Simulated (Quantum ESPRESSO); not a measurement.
# NaI (Fm-3m): functionals and potentials for phonons, part 3 of 6

Wanted: the same phonon run on NaI (Fm-3m) at several levels.

Quantum ESPRESSO 7.5; DFT LDA, scalar-relativistic, plane waves, PseudoDojo norm-conserving pseudopotentials.

So far, mean static dielectric tensor (ions relaxed, fixed cell): step 6 (zone-centre analysis) 6.95.

### Step 9. Ground state, PBE+D3(BJ), GBRV ultrasoft

Level of this step: DFT PBE+D3(BJ), scalar-relativistic, plane waves, GBRV ultrasoft pseudopotentials (Quantum ESPRESSO).

Input file scf.in:

```
 &control
    calculation='scf',
    prefix='x',
    outdir='./tmp',
    pseudo_dir='./pseudo',
    tprnfor=.true.,
    tstress=.true.,
 /
 &system
    ibrav=0,
    nat=2,
    ntyp=2,
    ecutwfc=45.0,
    ecutrho=270.0,
    occupations='fixed',
    nbnd=10,
    vdw_corr='grimme-d3',
    dftd3_version=4,
    dftd3_threebody=.false.,
 /
 &electrons
    conv_thr=1.0d-12,
    mixing_beta=0.7,
    electron_maxstep=100,
 /
ATOMIC_SPECIES
 Na     22.9898  Na.upf
 I     126.9045  I.upf
CELL_PARAMETERS angstrom
    -3.182607287    0.000000000    3.182607287
     0.000000000    3.182607287    3.182607287
    -3.182607287    3.182607287    0.000000000
ATOMIC_POSITIONS crystal
 Na     0.000000000   0.000000000   0.000000000
 I      0.500000000   0.500000000   0.500000000
K_POINTS automatic
 8 8 8 0 0 0
```

The run is started by

```sh
$ OMP_NUM_THREADS=1 mpirun -n 4 pw.x -nk 4 -in scf.in > scf.out
```

Output:

```text
[banners, grids, parts of the stress and lines that vanish by symmetry left out]
[banner, memory and clock lines left out]
Program PWSCF v.7.5

[...]
kinetic-energy cutoff     =      45.0000  Ry
     charge density cutoff     =     270.0000  Ry
     scf convergence threshold =      1.0E-12
[...]
Exchange-correlation= SLA  PW   PBE  PBE
                           (   1   4   3   4   0   0   0)
[...]
48 Sym. Ops., with inversion, found
[...]
number of k points=    29
[...]
End of self-consistent calculation
[...]
highest occupied, lowest unoccupied level (ev):     2.1461    5.9259
!    total energy              =    -161.22222981 Ry
[...]
convergence has been achieved in  11 iterations
[...]
atom    1 type  1   force =     0.00000000    0.00000000    0.00000000
     atom    2 type  2   force =    -0.00000000   -0.00000000   -0.00000000
     Total force =     0.000000     Total SCF correction =     0.000000
[...]
total   stress  (Ry/bohr**3)                   (kbar)     P=       -0.05
[...]
XML data file, charge density, pseudopotentials, collected wavefunctions
```

The job ended after 7.1 s (4 MPI ranks of Arm Neoverse V1, shared host; 28 s of CPU time).

Numbers from this step:

```
pressure          : -0.005 GPa
gap on the k-mesh : 3.780 eV
```

### Step 10. Hessian of the dispersion term, PBE+D3(BJ), GBRV ultrasoft

The dispersion term is no part of the electronic response, so its second derivatives are made apart and read by ph.x.

Input file d3hess.in:

```
 &input
    prefix='x',
    outdir='./tmp',
    step=0.001,
 /
```

The run is started by

```sh
$ d3hess.x -in d3hess.in > d3hess.out
```

Output:

```text
[banner, memory and clock lines left out]
Program d3hess v.7.5

     ./tmp/x.save/

     IMPORTANT: XC functional enforced from input :
     Exchange-correlation= PBE
                           (   1   4   3   4   0   0   0)
     Any further DFT definition will be discarded
     Please, verify this is what you really want

     G-vector sticks info

     Check: negative core charge=   -0.000002

     Differentiation step:           0.001000000000
     DFT-D3 version:    4
     DFT-D3 threebody: F
     Using a general (and memory consuming) algorithm for any q

 |G(force)| =   8.8808664497000249E-003  supercell gradient
 |G(force)| =   3.9801632843534082E-008  supercell gradient for atoms in the unit cell
 |G(force)| =   3.9801632843534082E-008  unit cell gradient

     Number of images for CN:    6   6   6

     Number of images for VdW:   14  14  14

     DFT-D3 dispersion forces in the unit cell:
     atom    1 type  1   force =     0.00000001   -0.00000001   -0.00000001
     atom    2 type  2   force =    -0.00000001    0.00000001    0.00000001

     Number of cells replicated along each semiaxis:   14  14  14

     Number of cells used for Hessian allocations:   14  14  14
     Number of cells in the supercell (Hessian):     24389
     Number of atoms in the supercell (Hessian):     48778
     Hessian allocation dimensions:    878004

     Three body terms in DFT-D3 disabled for Hessian calculation
     Displacement step:    1   1  -1

 |G(force)| =   7.3026538684941690E-003  supercell gradient
 |G(force)| =   7.8864387867355384E-008  supercell gradient for atoms in the unit cell
 |G(force)| =   7.8864387867355384E-008  unit cell gradient
     Displacement step:    1   1   1

 |G(force)| =   7.3026428903207510E-003  supercell gradient
 |G(force)| =   1.0539600121162084E-007  supercell gradient for atoms in the unit cell
 |G(force)| =   1.0539600121162084E-007  unit cell gradient
 |H(unit cell)| =   1.5772646806408474E-007
     Displacement step:    1   2  -1

 |G(force)| =   7.3026428903207180E-003  supercell gradient
 |G(force)| =   1.0539600121183777E-007  supercell gradient for atoms in the unit cell
 |G(force)| =   1.0539600121183777E-007  unit cell gradient
     Displacement step:    1   2   1

 |G(force)| =   7.3026538684953651E-003  supercell gradient
 |G(force)| =   7.8864387867252668E-008  supercell gradient for atoms in the unit cell
 |G(force)| =   7.8864387867252668E-008  unit cell gradient
 |H(unit cell)| =   1.5772646806465886E-007
     Displacement step:    1   3  -1

 |G(force)| =   7.3026428903207223E-003  supercell gradient
 |G(force)| =   1.0539600121168465E-007  supercell gradient for atoms in the unit cell
 |G(force)| =   1.0539600121168465E-007  unit cell gradient
     Displacement step:    1   3   1

 |G(force)| =   7.3026538684953738E-003  supercell gradient
 |G(force)| =   7.8864387867038276E-008  supercell gradient for atoms in the unit cell
 |G(force)| =   7.8864387867038276E-008  unit cell gradient
 |H(unit cell)| =   1.5772646806407269E-007
     Displacement step:    2   1  -1

 |G(force)| =   8.8811221897325109E-003  supercell gradient
 |G(force)| =   9.1669916305709979E-008  supercell gradient for atoms in the unit cell
 |G(force)| =   9.1669916305709979E-008  unit cell gradient
     Displacement step:    2   1   1

 |G(force)| =   8.8807934461887939E-003  supercell gradient
 |G(force)| =   5.5413248198055872E-008  supercell gradient for atoms in the unit cell
 |G(force)| =   5.5413248198055872E-008  unit cell gradient
 |H(unit cell)| =   1.1082418872883960E-007
     Displacement step:    2   2  -1

 |G(force)| =   8.8807934461887141E-003  supercell gradient
 |G(force)| =   5.5413248200846501E-008  supercell gradient for atoms in the unit cell
 |G(force)| =   5.5413248200846501E-008  unit cell gradient
     Displacement step:    2   2   1

 |G(force)| =   8.8811221897324901E-003  supercell gradient
 |G(force)| =   9.1669916304116684E-008  supercell gradient for atoms in the unit cell
 |G(force)| =   9.1669916304116684E-008  unit cell gradient
 |H(unit cell)| =   1.1082418873322252E-007
     Displacement step:    2   3  -1

 |G(force)| =   8.8807934461887870E-003  supercell gradient
 |G(force)| =   5.5413248199947151E-008  supercell gradient for atoms in the unit cell
 |G(force)| =   5.5413248199947151E-008  unit cell gradient
     Displacement step:    2   3   1

 |G(force)| =   8.8811221897320894E-003  supercell gradient
 |G(force)| =   9.1669916303231230E-008  supercell gradient for atoms in the unit cell
 |G(force)| =   9.1669916303231230E-008  unit cell gradient
 |H(unit cell)| =   1.1082418873301647E-007

     Writing Hessian on file: ./tmp/x.hess
```

Wall time 1.6 s (1 thread).

### Step 11. Zone-centre response, PBE+D3(BJ), GBRV ultrasoft

It starts from a fresh copy of the ground state of step 9.

Input file ph.in:

```
phonons
 &inputph
    prefix='x',
    outdir='./tmp',
    fildyn='g.dyn',
    tr2_ph=1.0d-18,
    epsil=.true.,
 /
0.000000000000 0.000000000000 0.000000000000
```

The run is started by

```sh
$ OMP_NUM_THREADS=1 mpirun -n 4 ph.x -nk 4 -in ph.in > ph.out
```

Output:

```text
[banners, grids, parts of the stress and lines that vanish by symmetry left out]
[banner, memory and clock lines left out]
Program PHONON v.7.5

[...]
Exchange-correlation= PBE
                           (   1   4   3   4   0   0   0)
[...]
kinetic-energy cut-off    =      45.0000  Ry
     charge density cut-off    =     270.0000  Ry
     convergence threshold     =      1.0E-18
[...]
Exchange-correlation= PBE
                           (   1   4   3   4   0   0   0)
[...]
q = (   0.0000000   0.0000000   0.0000000 )
     49 Sym.Ops. (with q -> -q+G )
     G cutoff =  494.7637  (  32647 G-vectors)     FFT grid: ( 45, 45, 45)
     G cutoff =  329.8425  (  17837 G-vectors)  smooth grid: ( 40, 40, 40)
     number of k points=    29
[...]
Mode symmetry, O_h (m-3m)  point group:
[...]
Dielectric constant
[...]
End of electric fields calculation
          Dielectric constant in cartesian axis
[...]
Ey  (        0.00000        1.18140       -0.00000 )
      Ez  (        0.00000       -0.00000        1.18140 )
           atom    2  I     Mean Z*:       -1.18334
      Ex  (       -1.18334       -0.00000        0.00000 )
      Ey  (        0.00000       -1.18334        0.00000 )
      Ez  (        0.00000        0.00000       -1.18334 )
          Effective charges Sum: Mean:       -0.00194
[...]
Effective charges (d Force / dE) in cartesian axis with asr applied:
           atom    1  Na    Mean Z*:        1.18237
[...]
atom    2  I     Mean Z*:       -1.18237
[...]
q = (    0.000000000   0.000000000   0.000000000 )
[...]
freq (    1) =       0.092012 [THz] =       3.069192 [cm-1]
     freq (    2) =       0.092012 [THz] =       3.069192 [cm-1]
     freq (    3) =       0.092012 [THz] =       3.069192 [cm-1]
     freq (    4) =       3.841719 [THz] =     128.145943 [cm-1]
     freq (    5) =       3.841719 [THz] =     128.145943 [cm-1]
     freq (    6) =       3.841719 [THz] =     128.145943 [cm-1]
[...]
Mode symmetry, O_h (m-3m)  point group:
     freq (   1-   3) =          3.1  [cm-1]   --> T_1u G_15  G_4- I
     freq (   4-   6) =        128.1  [cm-1]   --> T_1u G_15  G_4- I
```

The job ended after 1.9 min (4 MPI ranks; 7.6 min of CPU time).

This step gave:

```yaml
miss_of_the_charge_sum_rule: 0.001940 e
largest_acoustic_frequency_at_the_zone_centre_before_the_sum_rule: 3.07 cm⁻¹
highest_optical_zone_centre_mode_no_lo_to_term: 128.2 cm⁻¹
lowest_optical_zone_centre_mode: 128.2 cm⁻¹
mean_high_frequency_dielectric_constant: 3.471
largest_born_charge_in_size_third_of_the_trace: 1.183 e
```

Born charge (rows field, columns displacement), before the sum rule (e), principal values of the symmetric part by kind of site:

```
atom  atoms with these values    low  middle   high   mean
 Na1                        1   1.18    1.18   1.18   1.18
  I2                        1  -1.18   -1.18  -1.18  -1.18
```

In full for Na1:

```
1.18 0.00 0.00
0.00 1.18 0.00
0.00 0.00 1.18
```

The acoustic modes at Γ come out as far as 3.1 cm⁻¹ from zero, where they should vanish, a small numerical error; the Born charges miss their sum rule by 0.0019 e, which is good.

### Step 12. Modes with the sum rule, PBE+D3(BJ), GBRV ultrasoft

Input file dynmat.in:

```
 &input
    fildyn='g.dyn',
    asr='simple',
    fileig='dynmat.eig',
    lperm=.true.,
 /
```

The run is started by

```sh
$ dynmat.x -in dynmat.in > dynmat.out
```

Output:

```text
[banners, grids, parts of the stress and lines that vanish by symmetry left out]
[banner, memory and clock lines left out]
Program DYNMAT v.7.5

     Reading Dynamical Matrix from file g.dyn
     ...Force constants read
     ...epsilon and Z* read
     A direction for q was not specified:TO-LO splitting will be absent

     Polarizability (A^3 units)
     multiply by 0.548304 for Clausius-Mossotti correction
        12.679899    0.000000    0.000000
         0.000000   12.679899   -0.000000
[...]
IR activities are in (D/A)^2/amu units

# mode   [cm-1]    [THz]      IR
    1      0.00    0.0000    0.0000
    2      0.00    0.0000    0.0000
    3      0.00    0.0000    0.0000
    4    128.03    3.8381    1.6571
    5    128.03    3.8381    1.6571
    6    128.03    3.8381    1.6571

Electronic dielectric permittivity tensor (relative, adimensional)
[...]
... with zone-center polar mode contributions
[...]
0.000000    6.815823    0.000000
         0.000000    0.000000    6.815823
```

It took 0.45 s on 1 thread.

Read from the output:

- highest optical zone-centre mode (no LO-TO term): 128.0 cm⁻¹
- lowest optical zone-centre mode: 128.0 cm⁻¹
- mean static dielectric constant: 6.816

Unit eigenvectors of the mass-weighted matrix after the sum rule; no LO-TO term. The modes at Γ (shares of kinetic energy by element, %):

```
mode  frequency (cm⁻¹)  symmetry  Na %  I %
   1               0.0  acoustic    15   85
   2               0.0  acoustic    15   85
   3               0.0  acoustic    15   85
   4             128.0       T1u    85   15
   5             128.0       T1u    85   15
   6             128.0       T1u    85   15
```

With PBE+D3(BJ) and GBRV ultrasoft the highest optical mode lies at 128 cm⁻¹, -1.7 % from the first level, in a cell 5.0 % larger.

### Step 13. Check by a frozen phonon, PBE+D3(BJ), GBRV ultrasoft

The atoms are moved along one mode, by 0.015 Å at most in any Cartesian component, and the restoring forces give its frequency without the response code: a check of the response kernel of this functional.

frozen.in, as its differences from scf.in of step 9:

```diff
@@ -6,3 +6,2 @@
     tprnfor=.true.,
-    tstress=.true.,
  /
@@ -21,3 +20,3 @@
  &electrons
-    conv_thr=1.0d-12,
+    conv_thr=1.0d-11,
     mixing_beta=0.7,
@@ -33,4 +32,4 @@
 ATOMIC_POSITIONS crystal
- Na     0.000000000   0.000000000   0.000000000
- I      0.500000000   0.500000000   0.500000000
+ Na    -0.002356558   0.002356558  -0.002356558
+ I      0.500426889   0.499573111   0.500426889
 K_POINTS automatic
```

The run is started by

```sh
$ OMP_NUM_THREADS=1 mpirun -n 4 pw.x -nk 4 -in frozen.in > frozen.out
```

Output:

```text
[banners, grids, parts of the stress and lines that vanish by symmetry left out]
[banner, memory and clock lines left out]
Program PWSCF v.7.5

     Message from routine setup:
     using ibrav=0 with symmetry is DISCOURAGED, use correct ibrav instead

     G-vector sticks info

     bravais-lattice index     =            0
     lattice parameter (alat)  =       8.5054  a.u.
     unit-cell volume          =     435.0866 (a.u.)^3
     number of atoms/cell      =            2
     number of atomic types    =            2
     number of electrons       =        16.00
     number of Kohn-Sham states=           10
     kinetic-energy cutoff     =      45.0000  Ry
     charge density cutoff     =     270.0000  Ry
     scf convergence threshold =      1.0E-11
     mixing beta               =       0.7000
     number of iterations used =            8  plain     mixing
     Exchange-correlation= SLA  PW   PBE  PBE
                           (   1   4   3   4   0   0   0)

     celldm(1)=   8.505443  celldm(2)=   0.000000  celldm(3)=   0.000000
     celldm(4)=   0.000000  celldm(5)=   0.000000  celldm(6)=   0.000000

     crystal axes: (cart. coord. in units of alat)
               a(1) = (  -0.707107   0.000000   0.707107 )
               a(2) = (   0.000000   0.707107   0.707107 )
               a(3) = (  -0.707107   0.707107   0.000000 )

     reciprocal axes: (cart. coord. in units 2 pi/alat)
               b(1) = ( -0.707107 -0.707107  0.707107 )
               b(2) = (  0.707107  0.707107  0.707107 )
               b(3) = ( -0.707107  0.707107 -0.707107 )

     PseudoPot. # 1 for Na read from file:
     ./pseudo/Na.upf
     Pseudo is Ultrasoft, Zval =  9.0
     Using radial grid of  819 points,  5 beta functions with:
                l(1) =   0
                l(2) =   0
                l(3) =   1
                l(4) =   1
                l(5) =   2
     Q(r) pseudized with  8 coefficients,  rinner =    1.250   1.250   1.250
                                                       1.250   1.250

     PseudoPot. # 2 for I  read from file:
     ./pseudo/I.upf
     Pseudo is Ultrasoft + core correction, Zval =  7.0
     Using radial grid of  893 points,  6 beta functions with:
                l(1) =   0
                l(2) =   0
                l(3) =   1
                l(4) =   1
                l(5) =   2
                l(6) =   2
     Q(r) pseudized with  8 coefficients,  rinner =    1.500   1.500   1.500
                                                       1.500   1.500

     atomic species   valence    mass     pseudopotential
     Na                9.00    22.98980     Na( 1.00)
     I                 7.00   126.90450     I ( 1.00)

      8 Sym. Ops. (no inversion) found

   Cartesian axes

     site n.     atom                  positions (alat units)
         1        Na     tau(   1) = (   0.0033327   0.0000000   0.0000000  )
         2        I      tau(   2) = (  -0.7077105   0.7071068   0.7071068  )

     DFT-D3 Dispersion Correction (no 3-body):
       Reference C6 values for interpolation:

         atom   Coordination number   C6
         Na         0.000          3216.06
         Na         0.968           372.21
         I          0.000           703.93
         I          0.997           717.00

       Values used:

         atom   Coordination number  R0_AB[au]  C6      C8
         Na         6.220            3.504    372.21  48432.19
         I          5.834            3.532    717.00  65856.01

         Molecular C6 ( Ry / a.u.^6 ) =      2028.72

     number of k points=    59
                       cart. coord. in units 2pi/alat
        k(    1) = (   0.0000000   0.0000000   0.0000000), wk =   0.0039062
        k(    2) = (  -0.0883883   0.0883883  -0.0883883), wk =   0.0312500
        k(    3) = (  -0.1767767   0.1767767  -0.1767767), wk =   0.0312500
        [... further k-points left out ...]

     Dense  grid:    32647 G-vectors     FFT dimensions: (  45,  45,  45)

     Smooth grid:    17837 G-vectors     FFT dimensions: (  40,  40,  40)

     Check: negative core charge=   -0.000002

     Initial potential from superposition of free atoms

     starting charge      15.9936, renormalised to      16.0000
     Starting wfcs are    9 randomized atomic wfcs +    1 random wfcs

     per-process dynamical memory:    35.1 Mb

     Self-consistent Calculation

     iteration #  1     ecut=    45.00 Ry     beta= 0.70
     Davidson diagonalization with overlap
     ethr =  1.00E-02,  avg # of iterations =  5.4

     Threshold (ethr) on eigenvalues was too large:
     Diagonalizing with lowered threshold

     Davidson diagonalization with overlap
     ethr =  1.21E-04,  avg # of iterations =  4.1

     total energy              =    -161.21779257 Ry
     estimated scf accuracy    <       0.01805368 Ry

     iteration #  2     ecut=    45.00 Ry     beta= 0.70
     Davidson diagonalization with overlap
     ethr =  1.13E-04,  avg # of iterations =  2.1

     total energy              =    -161.22187090 Ry
     estimated scf accuracy    <       0.00163833 Ry

     iteration #  3     ecut=    45.00 Ry     beta= 0.70
     Davidson diagonalization with overlap
     ethr =  1.02E-05,  avg # of iterations =  3.9

     total energy              =    -161.22219671 Ry
     estimated scf accuracy    <       0.00008129 Ry

     iteration #  4     ecut=    45.00 Ry     beta= 0.70
     Davidson diagonalization with overlap
     ethr =  5.08E-07,  avg # of iterations =  3.8

     total energy              =    -161.22221432 Ry
     estimated scf accuracy    <       0.00000726 Ry

     iteration #  5     ecut=    45.00 Ry     beta= 0.70
     Davidson diagonalization with overlap
     ethr =  4.54E-08,  avg # of iterations =  2.5

     total energy              =    -161.22221586 Ry
     estimated scf accuracy    <       0.00000062 Ry

     iteration #  6     ecut=    45.00 Ry     beta= 0.70
     Davidson diagonalization with overlap
     ethr =  3.89E-09,  avg # of iterations =  3.9

     total energy              =    -161.22221619 Ry
     estimated scf accuracy    <       0.00000020 Ry

     iteration #  7     ecut=    45.00 Ry     beta= 0.70
     Davidson diagonalization with overlap
     ethr =  1.25E-09,  avg # of iterations =  2.0

     total energy              =    -161.22221624 Ry
     estimated scf accuracy    <          1.4E-10 Ry

     iteration #  8     ecut=    45.00 Ry     beta= 0.70
     Davidson diagonalization with overlap
     ethr =  8.83E-13,  avg # of iterations =  9.2

     total energy              =    -161.22221624 Ry
     estimated scf accuracy    <          2.0E-11 Ry

     iteration #  9     ecut=    45.00 Ry     beta= 0.70
     Davidson diagonalization with overlap
     ethr =  1.24E-13,  avg # of iterations =  2.4

     End of self-consistent calculation

          k = 0.0000 0.0000 0.0000 (  2229 PWs)   bands (ev):

   -48.3312 -20.2494 -20.2494 -20.2494  -9.0093   2.1460   2.1461   2.1461
     5.9259  10.0976

          k =-0.0884 0.0884-0.0884 (  2193 PWs)   bands (ev):

   -48.3312 -20.2504 -20.2494 -20.2494  -8.9599   1.6459   2.0960   2.0961
     6.4686   9.7336

     [... levels at further k-points left out ...]

     highest occupied, lowest unoccupied level (ev):     2.1461    5.9259

!    total energy              =    -161.22221624 Ry
     estimated scf accuracy    <          4.3E-13 Ry

     The total energy is the sum of the following terms:
     one-electron contribution =     -83.80867306 Ry
     hartree contribution      =      46.43973388 Ry
     xc contribution           =     -62.84805160 Ry
     ewald contribution        =     -60.96599627 Ry
     DFT-D3 Dispersion         =      -0.03922920 Ry

     convergence has been achieved in   9 iterations

     Forces acting on atoms (cartesian axes, Ry/au):

     atom    1 type  1   force =    -0.00081050    0.00000000   -0.00000000
     atom    2 type  2   force =     0.00081050   -0.00000000    0.00000000

     Total force =     0.001146     Total SCF correction =     0.000000

     XML data file, charge density, pseudopotentials, collected wavefunctions
```

The job ended after 9.5 s (4 MPI ranks; 38 s of CPU time).

Read from the output:

```
frequency from the forces      : 128.2 cm⁻¹
frequency from linear response : 128 cm⁻¹
```

The forces give 128.2 cm⁻¹ against 128.0 cm⁻¹ from linear response after the sum rule.

(Part 3 of 6 ends here.)

[Host names and launcher messages were left out of these logs when they were recorded.]

[Logs are printed without paths, hosts, clocks, repeated set-up lines and the standing remarks that a program may print on its own settings, such as how far it seeks lower states.]

[Hosts, paths, dates, database ids (printed as entryN), source tags and the programs' standing remarks are cut or masked in the printed files.]
